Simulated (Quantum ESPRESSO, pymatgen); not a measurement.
# PbO (Litharge): relaxed cells against the measured structure, part 2 of 2

The experiment: a structure determination of PbO (Litharge) (doi:10.1016/0022-4596(85)90197-5, 1985; from the Crystallography Open Database) gives coordinates of symmetry P4/nmm and, in the standard setting, a = 3.9744 Å, c = 5.0220 Å, at 295 K. Of 3 other database entries left by a screen for date, conditions and known doubts (one for each paper, copies merged, outliers from papers on other subjects dropped), 2 agree within 0.3 % on the edges; their volumes differ by -1.0 to +0.1 %. The database also has entries of this formula in Pbcm, which weren't examined. The runs start from another database entry of the same phase, not among these (a = 3.9777 Å, c = 5.0259 Å). The calculations give a static lattice, without the thermal and zero-point expansion that the measured cell holds, so a cell somewhat smaller than measured can be the better one. The base settings aren't converged: a higher cutoff moves the PBE volume by +2.5 %. How near does each level of theory come, and at what cost?

Plane-wave DFT relaxations.

So far, conv a (Å): step 2 (PBE, the base run (Quantum ESPRESSO, GBRV 1.5 ultrasoft)) 4.06; step 3 (PBEsol) 3.98; step 4 (vdW-DF-cx) 4.00.

### Step 5. rVV10

Level of this step: DFT, rVV10, plane waves, GBRV 1.5 ultrasoft potentials, scalar-relativistic, no spin, cell and ions relaxed at zero pressure, no thermal or zero-point expansion (Quantum ESPRESSO).

rVV10 joins a stiff exchange to a nonlocal correlation term; it runs on the PBE potentials.

File pw.in:

```
&control
  calculation = 'vc-relax'
  pseudo_dir = './'
  outdir = './tmp'
  disk_io = 'none'
  tstress = .true.
  tprnfor = .true.
  forc_conv_thr = 3.89e-04
  etot_conv_thr = 1.0e-4
  nstep = 60
/
&system
  ibrav = 0
  nat = 4
  ntyp = 2
  ecutwfc = 40
  ecutrho = 240
  occupations = 'smearing'
  smearing = 'fd'
  degauss = 0.00367
  input_dft = 'rvv10'
/
&electrons
  conv_thr = 2.0e-08
  mixing_beta = 0.4
  electron_maxstep = 120
/
&ions
/
&cell
  press_conv_thr = 0.15
/
ATOMIC_SPECIES
  Pb 207.200 pb_pbe_v1.uspp.F.UPF
  O 15.999 o_pbe_v1.2.uspp.F.UPF
CELL_PARAMETERS angstrom
  3.97768778 0.00000000 0.00000000
  0.00000000 3.97768778 0.00000000
  0.00000000 0.00000000 5.02590000
ATOMIC_POSITIONS crystal
  Pb 0.00000000 0.50000000 0.76550000
  Pb 0.50000000 0.00000000 0.23450000
  O 0.50000000 0.50000000 0.00000000
  O 0.00000000 0.00000000 0.00000000
K_POINTS automatic
  7 7 6 0 0 0
```

Command:

```sh
OMP_NUM_THREADS=1 mpirun -n 4 pw.x -nk 4 -in pw.in > pw.x.log
```

The log of the run:

```text
[banner, memory and clock lines left out]
Program PWSCF v.7.5 starts

          URL

     IMPORTANT: XC functional enforced from input :
     Exchange-correlation= RVV10
                           (   1   4  13   4  26   0   0)
     Any further DFT definition will be discarded
     Please, verify this is what you really want

     Message from routine setup:
     using ibrav=0 with symmetry is DISCOURAGED, use correct ibrav instead

     G-vector sticks info
[...]
Computing stress (Cartesian axis) and pressure

     negative rho (up, down):  3.079E-02 0.000E+00
          total   stress  (Ry/bohr**3)                   (kbar)     P=        0.28
[...]
0.00000000   0.00000256   0.00000000            0.00        0.38        0.00
   0.00000000   0.00000000   0.00000052            0.00        0.00        0.08

     Message from routine punch:
     Nothing written, as per user request (disk_io='none')

     [... timings left out ...]
[key lines of the parts left out:]
!    total energy              =    -393.39826979 Ry
the Fermi energy is     8.7645 ev
convergence has been achieved in  14 iterations
```

It took 3 min on 4 MPI ranks of Arm Neoverse V1, shared host; peak memory 0.51 GiB.

Conventional cell: a = 4.0752 Å (+2.54 %), c = 4.9734 Å (-0.97 %); volume 20.649 Å³ an atom.

rVV10: volume error +4.1 %, against +11.8 % for PBE; the edges move by 7.68 % at most.

### Step 6. rev-vdW-DF2

rev-vdW-DF2 pairs the second vdW-DF kernel with a softer exchange; it runs on the PBE potentials.

Edit pw.in of step 5 so:

```diff
@@ -20,3 +20,3 @@
   degauss = 0.00367
-  input_dft = 'rvv10'
+  input_dft = 'vdw-df2-b86r'
 /
```

The log of the run:

```text
[banner, memory and clock lines left out]
Program PWSCF v.7.5 starts

          URL

     IMPORTANT: XC functional enforced from input :
     Exchange-correlation= VDW-DF2-B86R
                           (   1   4  26   0   2   0   0)
     Any further DFT definition will be discarded
     Please, verify this is what you really want

     Message from routine setup:
     using ibrav=0 with symmetry is DISCOURAGED, use correct ibrav instead

[...]
0.00000000   0.00000000   0.00000198            0.00        0.00        0.29

     Message from routine punch:
     Nothing written, as per user request (disk_io='none')

     [... timings left out ...]
Note: The following floating-point exceptions are signalling: IEEE_UNDERFLOW_FLAG
Note: The following floating-point exceptions are signalling: IEEE_UNDERFLOW_FLAG
Note: The following floating-point exceptions are signalling: IEEE_UNDERFLOW_FLAG
Note: The following floating-point exceptions are signalling: IEEE_UNDERFLOW_FLAG
[key lines of the parts left out:]
!    total energy              =    -392.63107443 Ry
the Fermi energy is     8.8614 ev
convergence has been achieved in  14 iterations
```

It took 3 min on 4 MPI ranks; peak memory 0.52 GiB; 12 min of CPU time.

Conventional cell: a = 4.0281 Å (+1.35 %), c = 5.0756 Å (+1.07 %); volume 20.588 Å³ an atom.

rev-vdW-DF2: volume error +3.8 %, against +11.8 % for PBE; the edges move by 5.78 % at most.

### Step 7. PBE-D3(BJ)

A dispersion term is added to PBE, to see how much it pulls the cell in.

Edit pw.in of step 6 so:

```diff
@@ -20,3 +20,5 @@
   degauss = 0.00367
-  input_dft = 'vdw-df2-b86r'
+  vdw_corr = 'dft-d3'
+  dftd3_version = 4
+  dftd3_threebody = .false.
 /
```

The log of the run:

```text
[banner, memory and clock lines left out]
Program PWSCF v.7.5 starts

          URL

     Message from routine setup:
     using ibrav=0 with symmetry is DISCOURAGED, use correct ibrav instead

     G-vector sticks info

     bravais-lattice index     =            0
     lattice parameter (alat)  =       7.5167  a.u.
     unit-cell volume          =     536.6261 (a.u.)^3
     number of atoms/cell      =            4
[...]
Computing stress (Cartesian axis) and pressure

     negative rho (up, down):  3.195E-02 0.000E+00
          total   stress  (Ry/bohr**3)                   (kbar)     P=        0.17
[...]
0.00000000   0.00000141   0.00000000            0.00        0.21        0.00
   0.00000000   0.00000000   0.00000059            0.00        0.00        0.09

     Message from routine punch:
     Nothing written, as per user request (disk_io='none')

     [... timings left out ...]
[key lines of the parts left out:]
!    total energy              =    -393.01323522 Ry
the Fermi energy is     9.2159 ev
convergence has been achieved in  15 iterations
```

It took 2.2 min on 4 MPI ranks; peak memory 0.42 GiB.

Conventional cell: a = 4.0305 Å (+1.41 %), c = 4.9831 Å (-0.77 %); volume 20.238 Å³ an atom.

PBE-D3(BJ): volume error +2.0 %, against +11.8 % for PBE; the edges move by 7.50 % at most.

### Step 8. All runs together

| run | Δa (%) | Δc (%) | c/a | ΔV (%) | largest atom shift from the start (Å) | wall time |
| --- | --- | --- | --- | --- | --- | --- |
| PBE | +2.07 | +7.27 | 1.3280 | +11.8 | 0.078 | 2.7 min |
| PBEsol | +0.24 | +1.06 | 1.2739 | +1.6 | 0.007 | 1.9 min |
| vdW-DF-cx | +0.73 | -2.05 | 1.2287 | -0.6 | 0.032 | 3 min |
| rVV10 | +2.54 | -0.97 | 1.2204 | +4.1 | 0.026 | 3 min |
| rev-vdW-DF2 | +1.35 | +1.07 | 1.2601 | +3.8 | 0.002 | 3 min |
| PBE-D3(BJ) | +1.41 | -0.77 | 1.2363 | +2.0 | 0.017 | 2.2 min |

The measured c/a is 1.2636. Shifts are changes of fractional coordinates times the final cell. Quantum ESPRESSO times are on 4 MPI ranks of Arm Neoverse V1, shared host.

### Step 9. Outcome

| Item | Value |
| --- | --- |
| measured volume | 19.832 Å³ an atom |
| range over the levels shown, base settings | -0.6 to +11.8 % |
| a, vdW-DF-cx | 4.0033 Å (measured 3.9744 Å) |
| c, vdW-DF-cx | 4.9189 Å (measured 5.0220 Å) |

**Reading.** Among the levels shown here at base settings, nearest the measured volume is vdW-DF-cx (-0.6 %) and furthest PBE (+11.8 %). Thermal and zero-point motion add to the measured volume, from a few tenths of a percent in stiff or open networks to a few percent in soft salts, soft metals and crystals of the lightest elements, and a static lattice lacks it, so the fair target lies somewhat below the measured value, by an amount that wasn't calculated. The other entries differ from the reference by up to 1.0 % in volume. The order among levels that lie close together is therefore not settled, and convergence was looked at for the base level at most. Dispersion changes the volume by -9.7 points in PBE-D3(BJ). The error isn't isotropic: the best volume hides -2.1 % on c and +0.7 % on a. The c edge, +7.3 % in PBE, looks held by weak forces. There a level without dispersion stops on a nearly flat energy surface, and one that lands near the measurement does so by cancelling errors. The levels differ most on c (a spread of 9.3 points, against 2.3 on a), the soft direction of this structure. A further PBE run with a higher cutoff moved an edge by 2.77 % and the volume by +2.5 %, so the base settings aren't converged to better than that, and agreement or rank within it isn't safe. The structure is made of layers or chains that weak forces hold together. Along that direction a level without dispersion stops on a nearly flat energy surface, so its cell there is poorly defined and sensitive to settings. No run shown here has spin-orbit coupling, which can matter for elements this heavy. Among the Quantum ESPRESSO levels shown, wall times run from 1.9 min (PBEsol) to 3 min (rev-vdW-DF2); they depend on the number of relaxation steps and on a shared host as well as on the functional. The series held 9 more runs that this account leaves out, of which 2 used unsound settings on purpose. A further level at base settings is among them, so «nearest», «furthest» and the ranges hold for the levels shown alone.

[Logs are printed without paths, hosts, clocks, repeated set-up lines and the standing remarks that a program may print on its own settings, such as how far it seeks lower states.]

[Hosts, paths, dates, database ids (printed as entryN), source tags and the programs' standing remarks are cut or masked in the printed files.]

[Quantum ESPRESSO's closing line is left out.]
